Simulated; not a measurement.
# V_Na (site 1) (0) in a 60-atom cell of Na3BrO (Pm-3m)

Wanted: the geometry of V_Na (site 1) at charge 0 in Na3BrO (Pm-3m), and the states that it brings. We take a cell of 60 host atoms with 1 Na taken out.

Method: plane-wave PAW DFT, PBEsol; relaxation and single points of a defect supercell.

## Step 1: Starting point

The cell holds 59 atoms: 35 Na, 12 Br and 12 O. Cell: a = 10.156 Å, b = 12.847 Å, c = 9.084 Å, α = 90.0°, β = 90.0°, γ = 108.4°. It derives from Na3BrO (space group Pm-3m). Nearest the centre at fractional (0.500, 0.500, 0.250): O15 at 2.27 Å, O43 at 2.27 Å, Na4 at 3.21 Å, Na35 at 3.21 Å, Na5 at 3.21 Å, Na34 at 3.21 Å, Br56 at 3.21 Å, Br11 at 3.21 Å.

As a file:

```xyz
59
Lattice="9.0841 4.5420 0.0000 -9.0841 9.0841 0.0000 0.0000 0.0000 9.0841" Properties=species:S:1:pos:R:3 pbc="T T T"
Na    0.0000    2.2710    2.2710
Na    4.5420    2.2710    2.2710
Na    4.5420    6.8130    2.2710
Na   -2.2710    4.5420    2.2710
Na    2.2710    4.5420    2.2710
Na    6.8130    4.5420    2.2710
Na   -2.2710    2.2710    0.0000
Na    2.2710    2.2710    0.0000
Na    2.2710    6.8130    0.0000
Br    0.0000    0.0000    0.0000
Br    0.0000    4.5420    0.0000
Br    4.5420    4.5420    0.0000
O    -2.2710    2.2710    2.2710
O     2.2710    2.2710    2.2710
O     2.2710    6.8130    2.2710
Na    0.0000    2.2710    6.8130
Na    4.5420    2.2710    6.8130
Na    4.5420    6.8130    6.8130
Na   -2.2710    4.5420    6.8130
Na    2.2710    4.5420    6.8130
Na    6.8130    4.5420    6.8130
Na   -2.2710    2.2710    4.5420
Na    2.2710    2.2710    4.5420
Na    2.2710    6.8130    4.5420
Br    0.0000    0.0000    4.5420
Br    0.0000    4.5420    4.5420
Br    4.5420    4.5420    4.5420
O    -2.2710    2.2710    6.8130
O     2.2710    2.2710    6.8130
O     2.2710    6.8130    6.8130
Na   -4.5420    6.8130    2.2710
Na    0.0000   11.3551    2.2710
Na   -6.8130    9.0841    2.2710
Na   -2.2710    9.0841    2.2710
Na    2.2710    9.0841    2.2710
Na   -6.8130    6.8130    0.0000
Na   -2.2710    6.8130    0.0000
Na   -2.2710   11.3551    0.0000
Br   -4.5420    4.5420    0.0000
Br   -4.5420    9.0841    0.0000
Br    0.0000    9.0841    0.0000
O    -6.8130    6.8130    2.2710
O    -2.2710    6.8130    2.2710
O    -2.2710   11.3551    2.2710
Na   -4.5420    6.8130    6.8130
Na    0.0000    6.8130    6.8130
Na    0.0000   11.3551    6.8130
Na   -6.8130    9.0841    6.8130
Na   -2.2710    9.0841    6.8130
Na    2.2710    9.0841    6.8130
Na   -6.8130    6.8130    4.5420
Na   -2.2710    6.8130    4.5420
Na   -2.2710   11.3551    4.5420
Br   -4.5420    4.5420    4.5420
Br   -4.5420    9.0841    4.5420
Br    0.0000    9.0841    4.5420
O    -6.8130    6.8130    6.8130
O    -2.2710    6.8130    6.8130
O    -2.2710   11.3551    6.8130
```

Screening for the image-charge correction: ε∞ = 3.26, ε0 = 9.40, from a response run on this crystal (DFPT, PBEsol) at that run's own cell.

The cell's shortest repeat is 9.1 Å.

The total moment is held at 1 μB.

## Step 2: Geometry, PBEsol

Random displacements of about 0.05 Å break the site symmetry at the start, so that the relaxation can reach a distorted minimum if there is one. Forces are taken at one point at (¼, ¼, ¼). The electron count is odd, so at least one spin is unpaired; this run locks the moment at 1 μB.

q0_M1.relax/input.yaml

```yaml
crystal:
  lattice:
    - [9.08406599, 4.54203299, 0.0]
    - [-4.54203299, 4.54203299, 0.0]
    - [0.0, 0.0, 4.54203299]
  atoms:
    - { symbol: Na, position: [0.16666667, 0.33333333, 0.5] }
    - { symbol: Na, position: [0.5, 0.0, 0.5] }
    - { symbol: Na, position: [0.83333333, 0.66666667, 0.5] }
    - { symbol: Na, position: [0.16666667, 0.83333333, 0.5] }
    - { symbol: Na, position: [0.5, 0.5, 0.5] }
    - { symbol: Na, position: [0.83333333, 0.16666667, 0.5] }
    - { symbol: Na, position: [0.0, 0.5, 0.0] }
    - { symbol: Na, position: [0.33333333, 0.16666667, 0.0] }
    - { symbol: Na, position: [0.66666667, 0.83333333, 0.0] }
    - { symbol: Br, position: [0.0, 0.0, 0.0] }
    - { symbol: Br, position: [0.33333333, 0.66666667, 0.0] }
    - { symbol: Br, position: [0.66666667, 0.33333333, 0.0] }
    - { symbol: O, position: [0.0, 0.5, 0.5] }
    - { symbol: O, position: [0.33333333, 0.16666667, 0.5] }
    - { symbol: O, position: [0.66666667, 0.83333333, 0.5] }
  supercell: [1, 2, 2]
  defects: [{ vacancy: 31 }]
basis:
  ecutwfc: 420
  xc_grid: 2
hamiltonian:
  xc: pbesol
kpoints:
  mp_grid: { grid: [1, 1, 1], shift: [0.25, 0.25, 0.25] }
magnetization:
  spin_polarized: true
  initial_magnetization: 1
  spin_locking: { lock_magnetization: hard }
scf:
  occupations: { method: fixed }
  max_iter: 100
output:
  forces: true
  charged_corrections: { epsilon: 3.26, static_epsilon: 9.4 }
relax:
  f_tol: 0.02
  max_steps: 80
  random_displacement: { amplitude: 0.05, seed: 2426 }
checkpoint:
  write: "../q0_M1.relax.run"
  compress: false
  write_wavefunctions: true
  write_every: 100000
```

The run is started by

```
$ dft run input.yaml --threads 4 --pin off --max-ram 7536MiB --backend cpu --events-out ev --progress --plain --runs-dir out
```

Numbers of over 12 decimals in the logs are rounded to 6 here.

Log:

```text
[... repeated set-up lines and file paths are left out, and long positions are rounded to six places ...]
Engine: dft, x86_64-unknown-linux-gnu
Pseudopotentials: kind: paw
Pseudopotential: Na, paw, valence charge 9, recommended cutoff 420 eV (normal), Na.paw
Pseudopotential: Br, paw, valence charge 7, recommended cutoff 420 eV (normal), Br.paw
Pseudopotential: O, paw, valence charge 6, recommended cutoff 420 eV (normal), O.paw
Functional definition: PBEsol
  exchange = pbesol_x
  correlation = pbesol_c
Crystal: 59 atoms, lattice volume = 1124.429 Å³
Basis set: ecut = 420 eV, 22007 PW (Γ), exchange–correlation on 144×180×128 points (8 copies of the dense FFT grid, shifted against one another)
Bands: 295, of which v1, the nominal top of the filled ones, is band 236 counted from 1 (235 counted from 0)
Symmetry: 1 space group operations
k-points: 1
Non-local potential: Na, projectors of the file, l = 0: 3, l = 1: 2, l = 2: 1
Non-local potential: Br, projectors of the file, l = 0: 2, l = 1: 2, l = 2: 2
Non-local potential: O, projectors of the file, l = 0: 2, l = 1: 2, l = 2: 1
PAW form: soft (Blöchl's): semilocal exchange-correlation on the pseudo side does not see the compensation charge
PAW frozen core: Na, regenerated for the run's functional, and the local potential with it (the file was generated under x = pbe(κ = 0.804, μ = 0.219515), c = pbe(β = 0.066725))
PAW frozen core: Br, regenerated for the run's functional, and the local potential with it (the file was generated under x = pbe(κ = 0.804, μ = 0.219515), c = pbe(β = 0.066725))
PAW frozen core: O, regenerated for the run's functional, and the local potential with it (the file was generated under x = pbe(κ = 0.804, μ = 0.219515), c = pbe(β = 0.066725))
PAW one-centre angular grid: Na, 110 points (default); XC on 64 Gauss nodes
PAW one-centre angular grid: Br, 110 points (default); XC on 64 Gauss nodes
PAW one-centre angular grid: O, 110 points (default); XC on 64 Gauss nodes
Initial density: superposition of atomic densities (chi_scale 0.1, normalization cell, long waves kept (reshape's long-wave potential 0.25 eV rms))
Starting moments: Σ|m| = 1 μB on 59 of 59 sites
Initial wavefunctions: pseudopotential atomic-orbital guess
Functional: x = pbesol(κ = 0.804, μ = 0.123457), c = pbesol(β = 0.046)
SCF iter   1: F=—  HF=-91302.053473 eV  |F-HF|=—  |Δ(HF+E_count)|=         —  Δρ=4.13e-2 (↑3.50e-2 ↓4.13e-2)  dr2=7.37e1  dr2_m=6.89e-1  M=1.000 μB ∫|m|=1.057 μB  β_m=0.30  ethr=3.10e-3  ⟨swp⟩=5.0  Hψ=1951  notcnv=0  defer=112
preconditioner: auto → Resta (q_TF=auto, 2.360 Å⁻¹)  ε∞=3.5  [insulator: Δε(μ)=0.176 eV  Ē_g=9.103 eV  n_scr=252 (ndim 8)  ℏωp=14.4 eV  f_vac=0.004  ε∞_Penn≈3.5]
spin=Collinear: Resta preconditioning applied to the charge; magnetization (m = ρ↑ − ρ↓) channel mixes plain (no charge-response kernel on spin).
SCF iter   2: F=—  HF=-91285.244104 eV  |F-HF|=—  |Δ(HF+E_count)|=    1.68e1  Δρ=2.91e-2 (↑2.07e-2 ↓2.91e-2)  dr2=3.55e1  dr2_m=8.21e-1  M=1.000 μB ∫|m|=1.093 μB  β_m=0.45  ethr=3.10e-3  ⟨swp⟩=2.5  Hψ=964  notcnv=0  defer=112
SCF iter   3: F=—  HF=-91277.983501 eV  |F-HF|=—  |Δ(HF+E_count)|=    7.26e0  Δρ=2.55e-2 (↑1.31e-2 ↓2.55e-2)  dr2=2.21e1  dr2_m=7.10e-1  M=1.000 μB ∫|m|=1.113 μB  β_m=0.45  ethr=3.10e-3  ⟨swp⟩=4.0  Hψ=1138  notcnv=0  defer=112
SCF iter   4: F=—  HF=-91273.202576 eV  |F-HF|=—  |Δ(HF+E_count)|=    4.78e0  Δρ=1.62e-2 (↑5.03e-3 ↓1.62e-2)  dr2=6.10e0  dr2_m=6.01e-1  M=1.000 μB ∫|m|=1.131 μB  β_m=0.65  ethr=3.10e-3  ⟨swp⟩=2.0  Hψ=826  notcnv=0  defer=114
SCF iter   5: F=—  HF=-91272.490209 eV  |F-HF|=—  |Δ(HF+E_count)|=   7.12e-1  Δρ=1.57e-2 (↑2.32e-3 ↓1.57e-2)  dr2=4.47e0  dr2_m=6.32e-1  M=1.000 μB ∫|m|=1.194 μB  β_m=0.63  ethr=1.29e-3  ⟨swp⟩=2.0  Hψ=730  notcnv=0  defer=115
SCF iter   6: F=—  HF=-91272.702251 eV  |F-HF|=—  |Δ(HF+E_count)|=   2.12e-1  Δρ=1.72e-2 (↑2.81e-3 ↓1.72e-2)  dr2=6.55e0  dr2_m=6.20e-1  M=1.000 μB ∫|m|=1.255 μB  β_m=0.43  ethr=9.49e-4  ⟨swp⟩=2.0  Hψ=614  notcnv=0  defer=115
SCF iter   7: F=—  HF=-91272.306751 eV  |F-HF|=—  |Δ(HF+E_count)|=   3.96e-1  Δρ=9.67e-3 (↑1.22e-3 ↓9.67e-3)  dr2=1.80e0  dr2_m=2.33e-1  M=1.000 μB ∫|m|=1.171 μB  β_m=0.72  ethr=9.49e-4  ⟨swp⟩=2.0  Hψ=637  notcnv=0  defer=112
SCF iter   8: F=—  HF=-91272.337467 eV  |F-HF|=—  |Δ(HF+E_count)|=   3.07e-2  Δρ=8.13e-3 (↑2.01e-3 ↓8.13e-3)  dr2=1.41e0  dr2_m=1.39e-1  M=1.000 μB ∫|m|=1.142 μB  β_m=0.60  ethr=3.81e-4  ⟨swp⟩=2.0  Hψ=629  notcnv=0  defer=115
SCF iter   9: F=—  HF=-91272.350797 eV  |F-HF|=—  |Δ(HF+E_count)|=   1.33e-2  Δρ=1.26e-2 (↑8.87e-4 ↓1.26e-2)  dr2=2.94e0  dr2_m=4.07e-1  M=1.000 μB ∫|m|=1.199 μB  β_m=0.50  ethr=2.99e-4  ⟨swp⟩=2.0  Hψ=648  notcnv=0  defer=115
SCF iter  10: F=—  HF=-91272.281795 eV  |F-HF|=—  |Δ(HF+E_count)|=   6.90e-2  Δρ=6.00e-3 (↑6.28e-4 ↓6.00e-3)  dr2=6.60e-1  dr2_m=9.18e-2  M=1.000 μB ∫|m|=1.139 μB  β_m=0.56  ethr=2.99e-4  ⟨swp⟩=1.5  Hψ=481  notcnv=0  defer=110
SCF iter  11: F=—  HF=-91272.282883 eV  |F-HF|=—  |Δ(HF+E_count)|=   1.09e-3  Δρ=8.20e-3 (↑3.00e-4 ↓8.20e-3)  dr2=1.25e0  dr2_m=1.71e-1  M=1.000 μB ∫|m|=1.150 μB  β_m=0.44  ethr=1.40e-4  ⟨swp⟩=1.5  Hψ=484  notcnv=0  defer=110
SCF iter  12: F=—  HF=-91272.278027 eV  |F-HF|=—  |Δ(HF+E_count)|=   4.86e-3  Δρ=5.69e-3 (↑1.88e-4 ↓5.69e-3)  dr2=6.02e-1  dr2_m=8.25e-2  M=1.000 μB ∫|m|=1.137 μB  β_m=0.36  ethr=1.40e-4  ⟨swp⟩=1.0  Hψ=555  notcnv=0  defer=110
SCF iter  13: F=—  HF=-91272.271701 eV  |F-HF|=—  |Δ(HF+E_count)|=   6.33e-3  Δρ=2.09e-3 (↑2.25e-4 ↓2.09e-3)  dr2=8.31e-2  dr2_m=1.07e-2  M=1.000 μB ∫|m|=1.125 μB  β_m=0.32  ethr=1.28e-4  ⟨swp⟩=1.0  Hψ=480  notcnv=0  defer=110
SCF iter  14: F=—  HF=-91272.269068 eV  |F-HF|=—  |Δ(HF+E_count)|=   2.63e-3  Δρ=1.82e-3 (↑1.01e-4 ↓1.82e-3)  dr2=6.09e-2  dr2_m=8.47e-3  M=1.000 μB ∫|m|=1.122 μB  β_m=0.52  ethr=1.76e-5  ⟨swp⟩=1.5  Hψ=481  notcnv=0  defer=112
SCF iter  15: F=—  HF=-91272.269107 eV  |F-HF|=—  |Δ(HF+E_count)|=   3.93e-5  Δρ=2.48e-3 (↑1.56e-4 ↓2.48e-3)  dr2=1.11e-1  dr2_m=1.58e-2  M=1.000 μB ∫|m|=1.124 μB  β_m=0.46  ethr=1.29e-5  ⟨swp⟩=2.0  Hψ=518  notcnv=0  defer=112
SCF iter  16: F=—  HF=-91272.268937 eV  |F-HF|=—  |Δ(HF+E_count)|=   1.70e-4  Δρ=2.55e-3 (↑5.90e-5 ↓2.55e-3)  dr2=1.19e-1  dr2_m=1.67e-2  M=1.000 μB ∫|m|=1.124 μB  β_m=0.44  ethr=1.29e-5  ⟨swp⟩=1.5  Hψ=556  notcnv=0  defer=111
SCF iter  17: F=—  HF=-91272.268253 eV  |F-HF|=—  |Δ(HF+E_count)|=   6.84e-4  Δρ=1.28e-3 (↑6.01e-5 ↓1.28e-3)  dr2=3.00e-2  dr2_m=4.20e-3  M=1.000 μB ∫|m|=1.122 μB  β_m=0.36  ethr=1.29e-5  ⟨swp⟩=1.0  Hψ=480  notcnv=0  defer=111
[...]
SCF iter  10: F=—  HF=-91272.907784 eV  |F-HF|=—  |Δ(HF+E_count)|=   1.33e-3  Δρ=9.69e-4 (↑9.15e-5 ↓9.69e-4)  dr2=1.84e-2  dr2_m=2.33e-3  M=1.000 μB ∫|m|=1.128 μB  β_m=0.20  ethr=1.01e-5  ⟨swp⟩=1.0  Hψ=555  notcnv=0  defer=111
SCF iter  11: F=—  HF=-91272.907509 eV  |F-HF|=—  |Δ(HF+E_count)|=   2.76e-4  Δρ=1.21e-4 (↑4.32e-5 ↓1.21e-4)  dr2=2.90e-4  dr2_m=3.67e-5  M=1.000 μB ∫|m|=1.127 μB  β_m=0.31  ethr=3.91e-6  ⟨swp⟩=1.0  Hψ=480  notcnv=0  defer=110
SCF iter  12: F=—  HF=-91272.907514 eV  |F-HF|=—  |Δ(HF+E_count)|=   5.19e-6  Δρ=4.04e-4 (↑2.50e-5 ↓4.04e-4)  dr2=3.07e-3  dr2_m=4.12e-4  M=1.000 μB ∫|m|=1.127 μB  β_m=0.31  ethr=6.15e-8  ⟨swp⟩=2.0  Hψ=596  notcnv=0  defer=110
SCF iter  13: F=—  HF=-91272.907457 eV  |F-HF|=—  |Δ(HF+E_count)|=   5.67e-5  Δρ=1.55e-4 (↑1.18e-5 ↓1.55e-4)  dr2=4.47e-4  dr2_m=6.38e-5  M=1.000 μB ∫|m|=1.127 μB  β_m=0.27  ethr=6.15e-8  ⟨swp⟩=2.0  Hψ=522  notcnv=0  defer=110
SCF iter  14: F=—  HF=-91272.907446 eV  |F-HF|=—  |Δ(HF+E_count)|=   1.06e-5  Δρ=3.93e-5 (↑7.22e-6 ↓3.93e-5)  dr2=2.86e-5  dr2_m=4.31e-6  M=1.000 μB ∫|m|=1.127 μB  β_m=0.30  ethr=6.15e-8  ⟨swp⟩=1.0  Hψ=480  notcnv=0  defer=110
SCF iter  15: F=—  HF=-91272.908222 eV  |F-HF|=—  |Δ(HF+E_count)|=   7.76e-4  Δρ=2.92e-5 (↑3.97e-6 ↓2.92e-5)  dr2=1.59e-5  dr2_m=2.29e-6  M=1.000 μB ∫|m|=1.127 μB  β_m=0.29  ethr=6.06e-9  ⟨swp⟩=1.0  Hψ=480  notcnv=0  defer=110
SCF iter  16: F=—  HF=-91272.908222 eV  |F-HF|=—  |Δ(HF+E_count)|=   2.35e-8  Δρ=7.37e-6 (↑2.36e-6 ↓7.37e-6)  dr2=1.06e-6  dr2_m=1.35e-7  M=1.000 μB ∫|m|=1.127 μB  β_m=0.29  ethr=3.38e-9  ⟨swp⟩=1.0  Hψ=480  notcnv=0  defer=110
SCF iter  17: F=—  HF=-91272.908222 eV  |F-HF|=—  |Δ(HF+E_count)|=   5.92e-8  Δρ=5.67e-6 (↑1.05e-6 ↓5.67e-6)  dr2=5.69e-7  dr2_m=8.77e-8  M=1.000 μB ∫|m|=1.127 μB  β_m=0.31  ethr=2.25e-10  ⟨swp⟩=1.5  Hψ=489  notcnv=0  defer=110
SCF iter  18: F=—  HF=-91272.908222 eV  |F-HF|=—  |Δ(HF+E_count)|=   1.19e-8  Δρ=3.32e-6 (↑6.67e-7 ↓3.32e-6)  dr2=2.08e-7  dr2_m=2.67e-8  M=1.000 μB ∫|m|=1.127 μB  β_m=0.27  ethr=1.21e-10  ⟨swp⟩=1.0  Hψ=480  notcnv=0  defer=110
iter 19 did not close the SCF: its close was put off for a magnetic moment that had not settled (scf_convergence_deferred on its scf_iter line)
SCF iter  19: F=-91272.908222 eV  HF=-91272.908222 eV  |F-HF|=4.11e-8  |Δ(HF+E_count)|=   1.09e-9  Δρ=1.69e-6 (↑3.57e-7 ↓1.69e-6)  dr2=5.25e-8  dr2_m=7.27e-9  M=1.000 μB ∫|m|=1.127 μB  β_m=0.28  ethr=2.12e-11  ⟨swp⟩=2.5  Hψ=1071  notcnv=0
iter 20 did not close the SCF: its close was put off for a magnetic moment that had not settled (scf_convergence_deferred on its scf_iter line)
SCF iter  20: F=-91272.908222 eV  HF=-91272.908222 eV  |F-HF|=1.39e-8  |Δ(HF+E_count)|=   1.37e-9  Δρ=9.23e-7 (↑2.15e-7 ↓9.23e-7)  dr2=1.71e-8  dr2_m=2.12e-9  M=1.000 μB ∫|m|=1.127 μB  β_m=0.23  ethr=1.12e-11  ⟨swp⟩=1.0  Hψ=1080  notcnv=0
iter 21 did not close the SCF: its close was put off for a magnetic moment that had not settled (scf_convergence_deferred on its scf_iter line)
SCF iter  21: F=-91272.908222 eV  HF=-91272.908222 eV  |F-HF|=6.53e-9  |Δ(HF+E_count)|=  1.60e-10  Δρ=7.13e-7 (↑1.52e-7 ↓7.13e-7)  dr2=8.60e-9  dr2_m=1.39e-9  M=1.000 μB ∫|m|=1.127 μB  β_m=0.23  ethr=3.62e-12  ⟨swp⟩=1.0  Hψ=1078  notcnv=0
SCF iter  22: F=-91272.908222 eV  HF=-91272.908222 eV  |F-HF|=1.43e-9  |Δ(HF+E_count)|=  1.60e-10  Δρ=3.33e-7 (↑1.32e-7 ↓3.33e-7)  dr2=2.05e-9  dr2_m=3.23e-10  M=1.000 μB ∫|m|=1.127 μB  ethr=1.83e-12  ⟨swp⟩=1.0  Hψ=1078  notcnv=0
SCF 4 converged in 22 iterations: F = -91272.908222 eV  dr2 = 2.05e-9
relax step   4: F+E_penalty+E_count = -91272.90822210 eV  Δ(F+E_penalty+E_count) = -4.278e-3 eV  max|allowed force component| = 1.930e-2 eV/Å  Δτ_max = 0.0395 Å  (22 SCF iters, accepted)
NSCF: frozen V_eff on 1 k-points
the band table was solved once a step of the walk had ended and its energy, with any forces and stress, was formed, with the checks that follow a solve (2460 applications of the Hamiltonian). They found nothing against the state; [...]
SCF converged after 22 iterations
Stability checked in part: among states of this total moment the steps that led to this state did not find it unstable. No probe was made; neither looks for a lower state of another moment (fixed_total_moment; see scf.lower_state_search)
Magnetization: 1.0000 μB (236.0000 up, 235.0000 down)
Absolute magnetization: 1.1278 μB (∫|ρ↑−ρ↓|, with the PAW one-centre terms)
Spin contamination: 0.0042 ħ² per cell (⟨S²⟩ above its minimum at these occupations)
Per-site moments (μB) at R_I (Å): [(0.000674143, 0.928454), (0.000369797, 0.934998), (0.00385913, 0.904584), [... 56 left out ...]
Free energy (F): -91272.908222 eV
Harris-Foulkes:  -91272.908222 eV  (|F-HF|=1.43e-9)
Internal energy: -91272.908222 eV  (E = F + TS)
E sigma→0 (E₀):  -91272.908222 eV
Fermi energy:    3.280343 (↑ 3.240563, ↓ 3.280343) eV
--- Per-component energies (eV) ---
  E_band       = -7467.340474
  E_kinetic    = 7939.265997
  E_local      = -53224.265610  (includes V_loc(G=0)·N_el)
  E_nonlocal   = 5489.811398
  E_hartree    = 19190.965241
  E_xc         = -5379.547891
  E_vxc        = -4136.212288  (∫ρ·V_xc dr)
  E_paw        = -37123.711636  (= ΣΔE_a)
  E_vpaw       = -1917.898365  (= ΣTr[D̂ρ^β])
  E_aug_tail   = 0.028173  (compensation charges beyond the density's cutoff)
  E_ewald      = -28168.898874
  E_core_change = 3.444981  (= ΣΔE_core)
  E_smearing   = -0.000000  (= −TS)
  E_closure    = 0.000000  (closes the sum)
  Σ components = -91272.908222   (vs F -91272.908222, Δ=0.00e0)
--- Forces (eV/Å), atoms counted from 1 ---
  atom   1  Na    -0.00145257    -0.00267032    -0.00011708
  atom   2  Na    -0.00067517     0.00185319    -0.00115987
  [... 1 atom left out ...]
  atom   4  Na     0.00488950     0.00030080    -0.00412322
  atom   5  Na     0.00097729     0.00104060     0.00080893
  [... 5 atoms left out ...]
  atom  11  Br    -0.00390445     0.00033525     0.00317551
  [... 3 atoms left out ...]
  atom  15  O      0.01929665     0.00115802     0.00181873
  [... 10 atoms left out ...]
  atom  26  Br    -0.00102093    -0.00486248    -0.00243378
  [... 7 atoms left out ...]
  atom  34  Na    -0.00143701    -0.00299168    -0.00150666
  atom  35  Na    -0.00397792     0.00337672     0.00136310
  [... 5 atoms left out ...]
  atom  41  Br     0.00239745     0.00293928    -0.00017450
  [... 1 atom left out ...]
  atom  43  O     -0.01363285     0.00465488     0.00206037
  [... 12 atoms left out ...]
  atom  56  Br     0.00517290    -0.00069040    -0.00420035
  [... 3 atoms left out ...]
  max |Σ_I F_I| component: 3.98e-5 eV/Å
--- Band table (eV) ---
  k-point 0 ↑: bands = ["-46.6300", "-46.6267", "-46.6036", "-46.6023", [... 287 left out ...] "11.0001", "11.0870", "11.1433", "11.1614"]
  k-point 0 ↓: bands = ["-46.6301", "-46.6268", "-46.6042", "-46.6028", [... 287 left out ...] "11.0006", "11.0863", "11.1478", "11.1652"]
--- Relaxed structure (4 steps of the walk, 4 accepted, 0 SCFs on fresh bases) ---
  F+E_penalty+E_count = -91272.90822210 eV   max|allowed force component| = 1.930e-2 eV/Å
  atoms:
    - { symbol: Na, position: [0.163907, 0.161727, 0.250197] }
    - { symbol: Na, position: [0.499583, 0.000174, 0.250364] }
    [... 1 atom left out ...]
    - { symbol: Na, position: [0.185686, 0.412330, 0.250688] }
    - { symbol: Na, position: [0.494501, 0.255952, 0.250074] }
    [... 5 atoms left out ...]
    - { symbol: Br, position: [0.330764, 0.329602, -0.004883] }
    [... 3 atoms left out ...]
    - { symbol: O, position: [0.678340, 0.411209, 0.250116] }
    [... 10 atoms left out ...]
    - { symbol: Br, position: [0.330671, 0.330028, 0.505496] }
    [... 7 atoms left out ...]
    - { symbol: Na, position: [0.504828, 0.744542, 0.250353] }
    - { symbol: Na, position: [0.813401, 0.588154, 0.250052] }
    [... 5 atoms left out ...]
    - { symbol: Br, position: [0.668687, 0.670652, -0.004706] }
    [... 1 atom left out ...]
    - { symbol: O, position: [0.320773, 0.589302, 0.250410] }
    [... 12 atoms left out ...]
    - { symbol: Br, position: [0.668510, 0.670960, 0.505535] }
    [... 3 atoms left out ...]
```

Run time: 2.5 min. Hardware: 4 threads of Intel Xeon 6975P-C (Granite Rapids), shared host; peak memory 3.5 GiB.

The steps of the relaxation:

| step | energy less that of the first step (eV) | largest force component (eV/Å) |
| --- | --- | --- |
| 1 | 0.0000 | 0.9348 |
| 2 | -0.5175 | 0.3000 |
| 3 | -0.6352 | 0.0535 |
| 4 | -0.6395 | 0.0193 |

The atoms that moved most (Å, from the sites as typed, ahead of the random displacement, the mean shift of all atoms taken out):

| atom | dx | dy | dz | length |
| --- | --- | --- | --- | --- |
| Na35 | -0.219 | -0.048 | -0.002 | 0.225 |
| Na4 | 0.218 | 0.046 | 0.004 | 0.222 |
| O43 | -0.163 | -0.004 | 0.001 | 0.163 |
| O15 | 0.161 | 0.003 | -0.002 | 0.161 |
| Na31 | -0.082 | -0.106 | -0.002 | 0.134 |
| Na3 | 0.081 | 0.106 | 0.004 | 0.133 |
| Na24 | -0.117 | -0.003 | -0.028 | 0.121 |
| Na37 | 0.114 | 0.001 | 0.027 | 0.118 |

The largest force component ends at 0.0193 eV/Å, within the tolerance of 0.02 eV/Å. The energy fell by 0.64 eV, counted from the randomly displaced start.

The atoms nearest to the centre after the run:

| atom | distance (Å) |
| --- | --- |
| O15 | 2.427 |
| O43 | 2.439 |
| Na35 | 3.022 |
| Na4 | 3.031 |
| Na24 | 3.108 |
| Na9 | 3.112 |
| Na37 | 3.114 |
| Na5 | 3.118 |
| Na52 | 3.122 |
| Na34 | 3.126 |

(Continued in part 2 of 2.)

[Logs are printed without paths, hosts, clocks, repeated set-up lines and the standing remarks that a program may print on its own settings, such as how far it seeks lower states.]

[Hosts, paths, dates, database ids (printed as entryN), source tags and the programs' standing remarks are cut or masked in the printed files.]

[A defect's name tells the site on which it was built; relaxed atoms can leave that site.]

[For some hosts the program warned that the k-mesh of the response run may be too coarse for force constants and the static dielectric constant; such warnings are not shown here.]
